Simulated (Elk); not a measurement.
# LaCo2P2: which magnetic order is lowest, part 2 of 2

Aim: find out whether LaCo2P2 carries moments, and which collinear order costs least.

Elk 11.2.3 (patched build); PBE; all-electron APW+lo, Dirac cores, scalar-relativistic bands.

So far. Step 2 (Start 1: ferro ++): After 20 cycles the largest moment stands at 0.493 μB.

## Step 3: Run 2 (antiferro +-)

An opposed order shows whether the pairs that it reverses prefer unlike signs.

Input file elk.in:

```
tasks
  0

xctype
  20

rgkmax
  7.0

nempty
  8

swidth
  0.003675

reducebf
  0.5

epsengy
  1e-05

maxscl
  100

lmaxi
  3

spinpol
  .true.

sppath
  './'

avec
  -3.59083740635 3.59083740635 10.40681631641
  3.59083740635 -3.59083740635 10.40681631641
  3.59083740635 3.59083740635 -10.40681631641

atoms
  3
  'La.in'
  1
  0.0000000000 0.0000000000 0.0000000000   0.000000 0.000000 0.000000
  'Co.in'
  2
  0.7500000000 0.2500000000 0.5000000000   0.000000 0.000000 -0.100000
  0.2500000000 0.7500000000 0.5000000000   0.000000 0.000000 0.100000
  'P.in'
  2
  0.3503490900 0.3503490900 0.0000000000   0.000000 0.000000 0.000000
  0.6496509100 0.6496509100 0.0000000000   0.000000 0.000000 0.000000

ngridk
  14 14 14
```

Command:

```
> OMP_NUM_THREADS=4 elk
```

Numbers of over 12 decimals in the logs are rounded to 6 here.

The program printed:

```text
Warning(init1): few empty states an atom for a second variation :    8.000000000
 they are its basis, with spin, DFT+U, afieldc (12 by default), in Hartree-Fock and RDMFT; 30 and more for pressures
Info(gndstate): no moment of its own; a second start begins; STATE.OUT holds the state before
Info(gndstate): the second start gave no lower state; one of another order, or behind a
 stronger field, isn't excluded
Warning(gndstate): core states of species 1 leak from the muffin-tin :   0.2175217689E-03
Warning(gndstate): core states of species 2 leak from the muffin-tin :   0.1821045074E-02
Warning(gndstate): core states of species 3 leak from the muffin-tin :   0.1256127945E-02

--- INFO.OUT ---
┌─────────────────────────┐
│ Elk code version 11.2.3 │
└─────────────────────────┘

All units are atomic (Hartree, Bohr, etc.)

┌─────────────────────────────────────────────────┐
│ Ground-state run starting from atomic densities │
└─────────────────────────────────────────────────┘

Lattice vectors :
  -3.590837406       3.590837406       10.40681632
   3.590837406      -3.590837406       10.40681632
   3.590837406       3.590837406      -10.40681632

Species : 1 (La)
 parameters loaded from : La.in
 name : lanthanum
 nuclear charge    :   -57.00000000
 electronic charge :    57.00000000
 atomic mass :    253209.2366
 muffin-tin radius :    2.800000000
 number of radial points in muffin-tin :   1393
 inner part over the whole radius :   0.9924947902E-02
 number on inner part of muffin-tin    :    996
 approximate nuclear radius :   0.9226798129E-04
 number of mesh points to nuclear radius :    505
 atomic positions (lattice), magnetic fields (Cartesian) :
  1 :   0.00000000  0.00000000  0.00000000    0.00000000  0.00000000  0.00000000

Species : 2 (Co)
 parameters loaded from : Co.in
 name : cobalt
 nuclear charge    :   -27.00000000
 electronic charge :    27.00000000
 atomic mass :    107428.6517
 muffin-tin radius :    2.141265669
 number of radial points in muffin-tin :    993
 inner part over the whole radius :   0.9864668152E-02
 number on inner part of muffin-tin    :    698
 approximate nuclear radius :   0.7243775530E-04
 number of mesh points to nuclear radius :    336
 atomic positions (lattice), magnetic fields (Cartesian) :
  1 :  -0.25000000  0.25000000  0.50000000    0.00000000  0.00000000 -0.10000000
  2 :   0.25000000 -0.25000000  0.50000000    0.00000000  0.00000000  0.10000000

Species : 3 (P)
 parameters loaded from : P.in
 name : phosphorus
 nuclear charge    :   -15.00000000
 electronic charge :    15.00000000
 atomic mass :    56461.71230
 muffin-tin radius :    1.962826864
 number of radial points in muffin-tin :    793
 inner part over the whole radius :   0.9949098557E-02
 number on inner part of muffin-tin    :    552
 approximate nuclear radius :   0.6081821256E-04
 number of mesh points to nuclear radius :    250
 atomic positions (lattice), magnetic fields (Cartesian) :
  1 :   0.35034909  0.35034909  0.00000000    0.00000000  0.00000000  0.00000000
  2 :  -0.35034909 -0.35034909  0.00000000    0.00000000  0.00000000  0.00000000

Total number of atoms per unit cell :    5
Total muffin-tin volume :    237.5538752
 ratio of muffin-tin to unit cell volume :   0.4425809917

Spin treatment :
 spin-polarised
 global magnetic field (Cartesian) :    0.000000000       0.000000000       0.000000000
 collinear magnetisation in z-direction

Number of Bravais lattice symmetries :   16
Number of crystal symmetries         :   16
Crystal has inversion symmetry
Real symmetric eigensolver will be used

k-point grid :     14    14    14
k-point offset :    0.000000000       0.000000000       0.000000000
k-point set is reduced with full crystal symmetry group
Total number of k-points :      244

Muffin-tin radius times maximum |G+k| :    7.000000000
 using average radius
Maximum |G+k| for APW functions       :    3.179452361
Maximum (1/2)|G+k|²                   :    5.054458658
Maximum |G| for potential and density :    12.00000000
Constant for pseudocharge density :    8
 order of it for each species :   15  15  15
 order of it for pair densities of each species (exact exchange by exxq0 0: 15) :   15   9   7
Radial integration step length :    1

G-vector grid sizes :     45    45    45
Number of G-vectors :    15803

Maximum angular momentum used for
 APW functions            :    8
 outer part of muffin-tin :    6
 inner part of muffin-tin :    3

Number of empty states         :     40
Total number of valence states :    132
Total number of core states    :     90

Third-order local-orbitals added for an l without core states : T
Total number of local-orbitals :     67

Exchange-correlation functional :     20     0     0
 Perdew-Burke-Ernzerhof, Phys. Rev. Lett. 77, 3865 (1996)
 gradient requirement :    1
 generalised gradient approximation (GGA)

Smearing type :    3
 Fermi-Dirac
Smearing width :   0.3675000000E-02
Effective electronic temperature (K) :    1160.473216

Mixing type :    3
 Broyden mixing, J. Phys. A: Math. Gen. 17, L317 (1984)

Kohn-Sham potential initialised from atomic data

┌──────────────────────────────┐
│ Self-consistent loop started │
└──────────────────────────────┘

┌─────────────────┐
│ Loop number : 1 │
└─────────────────┘

Energies :
 Fermi                       :     0.236723
 sum of occupied eigenvalues :     -7234.1659262618
 electron kinetic            :      12612.164178101
 core electron kinetic       :      12267.475690049
 Coulomb                     :     -24211.831043312
 Coulomb potential           :     -19338.302180793
 nuclear-nuclear             :     -1380.6824719182
 electron-nuclear            :     -26355.785240414
 Hartree                     :      3524.6366690201
 Madelung                    :     -14542.679952915
 xc potential                :     -507.89192380837
 xc effective B-field        :    -0.60160030797691E-01
 external B-field            :      0.000000
 exchange                    :     -363.86391180740
 correlation                 :     -6.931661
 electron entropic           :    -0.50148528072369E-02
 total energy                :     -11970.467452436
 (external B-field energy excluded from total)

Density of states at Fermi energy :    111.8776038
 (states/Hartree/unit cell)

Estimated indirect band gap :   0.2928618221E-03
 from k-point 170 to k-point 19
Estimated direct band gap   :   0.6062425650E-03
 at k-point 221

Charges :
 core                        :    90.00000000
 valence                     :    51.00000000
 interstitial                :    8.906118783
 muffin-tins (core leakage)
  species : 1 (La)
   atom 1                    :    54.20742400     (  0.2265970310E-03)
  species : 2 (Co)
   atom 1                    :    26.19676045     (  0.1843492266E-02)
   atom 2                    :    26.19676045     (  0.1843492266E-02)
  species : 3 (P)
   atom 1                    :    12.74646816     (  0.1298011894E-02)
   atom 2                    :    12.74646816     (  0.1298011894E-02)
 total in muffin-tins        :    132.0938812
 total calculated charge     :    140.9933760
 total charge                :    141.0000000
 error                       :   0.6623966739E-02

Moments :
 interstitial                :  -0.2555029747E-17
 muffin-tins
  species : 1 (La)
   atom 1                    :   0.3634267647E-23
  species : 2 (Co)
   atom 1                    :    1.184754465
   atom 2                    :   -1.184754465
  species : 3 (P)
   atom 1                    :  -0.1497230965E-20
   atom 2                    :   0.1497230965E-20
 total in muffin-tins        :    0.000000000
 total moment                :  -0.2555029747E-17

[... earlier loops left out ...]

┌──────────────────┐
│ Loop number : 42 │
└──────────────────┘

Energies :
 Fermi                       :     0.381133
 sum of occupied eigenvalues :     -7216.5559178937
 electron kinetic            :      12608.827508974
 core electron kinetic       :      12266.936841225
 Coulomb                     :     -24207.619822291
 Coulomb potential           :     -19343.448861254
 nuclear-nuclear             :     -1380.6824719182
 electron-nuclear            :     -26342.110595696
 Hartree                     :      3515.1732453234
 Madelung                    :     -14535.895391664
 xc potential                :     -481.93456561256
 xc effective B-field        :    -0.10215145025543E-08
 external B-field            :      0.000000
 exchange                    :     -363.23430157810
 correlation                 :     -6.935084
 electron entropic           :    -0.62681182874379E-02
 total energy                :     -11968.967967301
 (external B-field energy excluded from total)

Density of states at Fermi energy :    147.3092114
 (states/Hartree/unit cell)

Estimated indirect band gap :   0.8595277798E-04
 from k-point 187 to k-point 34
Estimated direct band gap   :   0.5691182733E-03
 at k-point 190

Charges :
 core                        :    90.00000000
 valence                     :    51.00000000
 interstitial                :    9.293248971
 muffin-tins (core leakage)
  species : 1 (La)
   atom 1                    :    54.59299479     (  0.2175217689E-03)
  species : 2 (Co)
   atom 1                    :    25.82191506     (  0.1821045074E-02)
   atom 2                    :    25.82191506     (  0.1821045074E-02)
  species : 3 (P)
   atom 1                    :    12.73496305     (  0.1256127945E-02)
   atom 2                    :    12.73496305     (  0.1256127945E-02)
 total in muffin-tins        :    131.7067510
 total calculated charge     :    140.9935619
 total charge                :    141.0000000
 error                       :   0.6438127203E-02

Moments :
 interstitial                :   0.4822475866E-21
 muffin-tins
  species : 1 (La)
   atom 1                    :   0.6014411237E-25
  species : 2 (Co)
   atom 1                    :   0.1461256768E-03
   atom 2                    :  -0.1461256768E-03
  species : 3 (P)
   atom 1                    :  -0.1039651706E-24
   atom 2                    :   0.1039651706E-24
 total in muffin-tins        :    0.000000000
 total moment                :   0.4822475866E-21

┌──────────────────────────────┐
│ Self-consistent loop stopped │
└──────────────────────────────┘

Warning : core states of species 1 leak from the muffin-tin :   0.2175217689E-03

Warning : core states of species 2 leak from the muffin-tin :   0.1821045074E-02

Warning : core states of species 3 leak from the muffin-tin :   0.1256127945E-02

Wrote STATE.OUT
```

It took 44 min on 4 threads of Arm Neoverse V1, shared host; peak memory 0.62 GiB.

The moments died away, and this build then starts once more from a stronger push, within the same count of loops. That gave no lower state.

Spin moment in the muffin-tin sphere by atom:

```
atom  spin moment in the muffin-tin sphere (μB)
 La1                                     0.0000
 Co2                                     0.0001
 Co3                                    -0.0001
  P4                                     0.0000
  P5                                     0.0000
```

Numbers from this step:

```
final state : non-magnetic
```

It lies 16.6 meV a seeded atom over the first start.

## Step 4: Start 3: no spin polarisation

This run holds no moments, which gives a state to set the others against.

Edit elk.in of step 3 so:

```diff
@@ -15,5 +15,2 @@
 
-reducebf
-  0.5
-
 epsengy
@@ -26,5 +23,2 @@
   3
-
-spinpol
-  .true.
 
@@ -45,4 +39,4 @@
   2
-  0.7500000000 0.2500000000 0.5000000000   0.000000 0.000000 -0.100000
-  0.2500000000 0.7500000000 0.5000000000   0.000000 0.000000 0.100000
+  0.7500000000 0.2500000000 0.5000000000   0.000000 0.000000 0.000000
+  0.2500000000 0.7500000000 0.5000000000   0.000000 0.000000 0.000000
   'P.in'
```

Command:

```
> OMP_NUM_THREADS=4 elk
```

The program printed:

```text
Warning(gndstate): core states of species 1 leak from the muffin-tin :   0.2175217740E-03
Warning(gndstate): core states of species 2 leak from the muffin-tin :   0.1821045058E-02
Warning(gndstate): core states of species 3 leak from the muffin-tin :   0.1256127926E-02

--- INFO.OUT ---
┌─────────────────────────┐
│ Elk code version 11.2.3 │
└─────────────────────────┘

All units are atomic (Hartree, Bohr, etc.)

┌─────────────────────────────────────────────────┐
│ Ground-state run starting from atomic densities │
[...]
atom 2                    :    12.73496290     (  0.1256127926E-02)
 total in muffin-tins        :    131.7067518
 total calculated charge     :    140.9935619
 total charge                :    141.0000000
 error                       :   0.6438127239E-02

┌──────────────────────────────┐
│ Self-consistent loop stopped │
└──────────────────────────────┘

Warning : core states of species 1 leak from the muffin-tin :   0.2175217740E-03

Warning : core states of species 2 leak from the muffin-tin :   0.1821045058E-02

Warning : core states of species 3 leak from the muffin-tin :   0.1256127926E-02

Wrote STATE.OUT

[key lines of the parts left out:]
total energy                :     -11968.967967574
```

It took 2.7 min on 4 threads; peak memory 0.3 GiB.

Read from the output:

| Item | Value |
| --- | --- |
| density of states at the Fermi level | 5.414 states/eV/cell |
| final state | non-magnetic (no spin polarisation) |

It lies 16.6 meV a seeded atom over the first start.

## Step 5: Energies of the orders

These are free energies at a smearing of 0.1 eV, so its entropy term is in the differences. They are divided by the number of seeded atoms, so that cells of unlike size compare.

Orders:

```
               start    final state  typed order kept  energy over the lowest (meV a seeded atom)  largest sphere moment (μB)  net moment (μB a primitive cell)  DOS at the Fermi level (states/eV a primitive cell)  mesh matched  CPU time (s)
            ferro ++  ferromagnetic               yes                                           0                      0.4931                              1.03                                                3.354           yes          4653
        antiferro +-   non-magnetic                no                                       16.64                     1.46e-4                                 0                                                5.414           yes         10358
no spin polarisation   non-magnetic                 -                                       16.64                           0                                 0                                                5.414           yes           641
```

## Step 6: Outcome

* lowest state found: ferromagnetic (typed ferro ++)
* largest site moment: 0.493 μB
* next state: non-magnetic, 16.6 meV a seeded atom higher
* energy gained by spin polarisation: 16.6 meV a seeded atom

What this shows: The lowest state found is ferromagnetic, reached from the start ferro ++, with moments up to 0.493 μB. Spin polarisation gains little. 1 start left the typed pattern (a sign turned or a seeded moment died), so such an energy belongs to the state reached, not the one typed. This is the lowest of 3 finished starts, no proof of the ground state. Computed site moments are spin alone, inside the muffin-tin sphere; measured ones also hold the orbital part and what lies outside the sphere, and fluctuations can lower them.

Calculation against experiment:

```
        quantity  measured             PBE
moment (Co) (μB)      0.44  0.49 (+12.1 %)
```

Measured values from arxiv:2107.02560 (2021).

How well it matches: The moment is off by +12.1 %. No cell relaxation is part of this session.

[Logs and program files are shortened in this print: banners, set-up blocks, solver, clock and traceback lines can be left out without a mark of their own.]

[Logs are printed without paths, hosts, clocks, repeated set-up lines and the standing remarks that a program may print on its own settings, such as how far it seeks lower states.]

[Hosts, paths, dates, database ids (printed as entryN), source tags and the programs' standing remarks are cut or masked in the printed files.]

[Where a cell is said to come from a database of computed structures, the database is the Materials Project.]
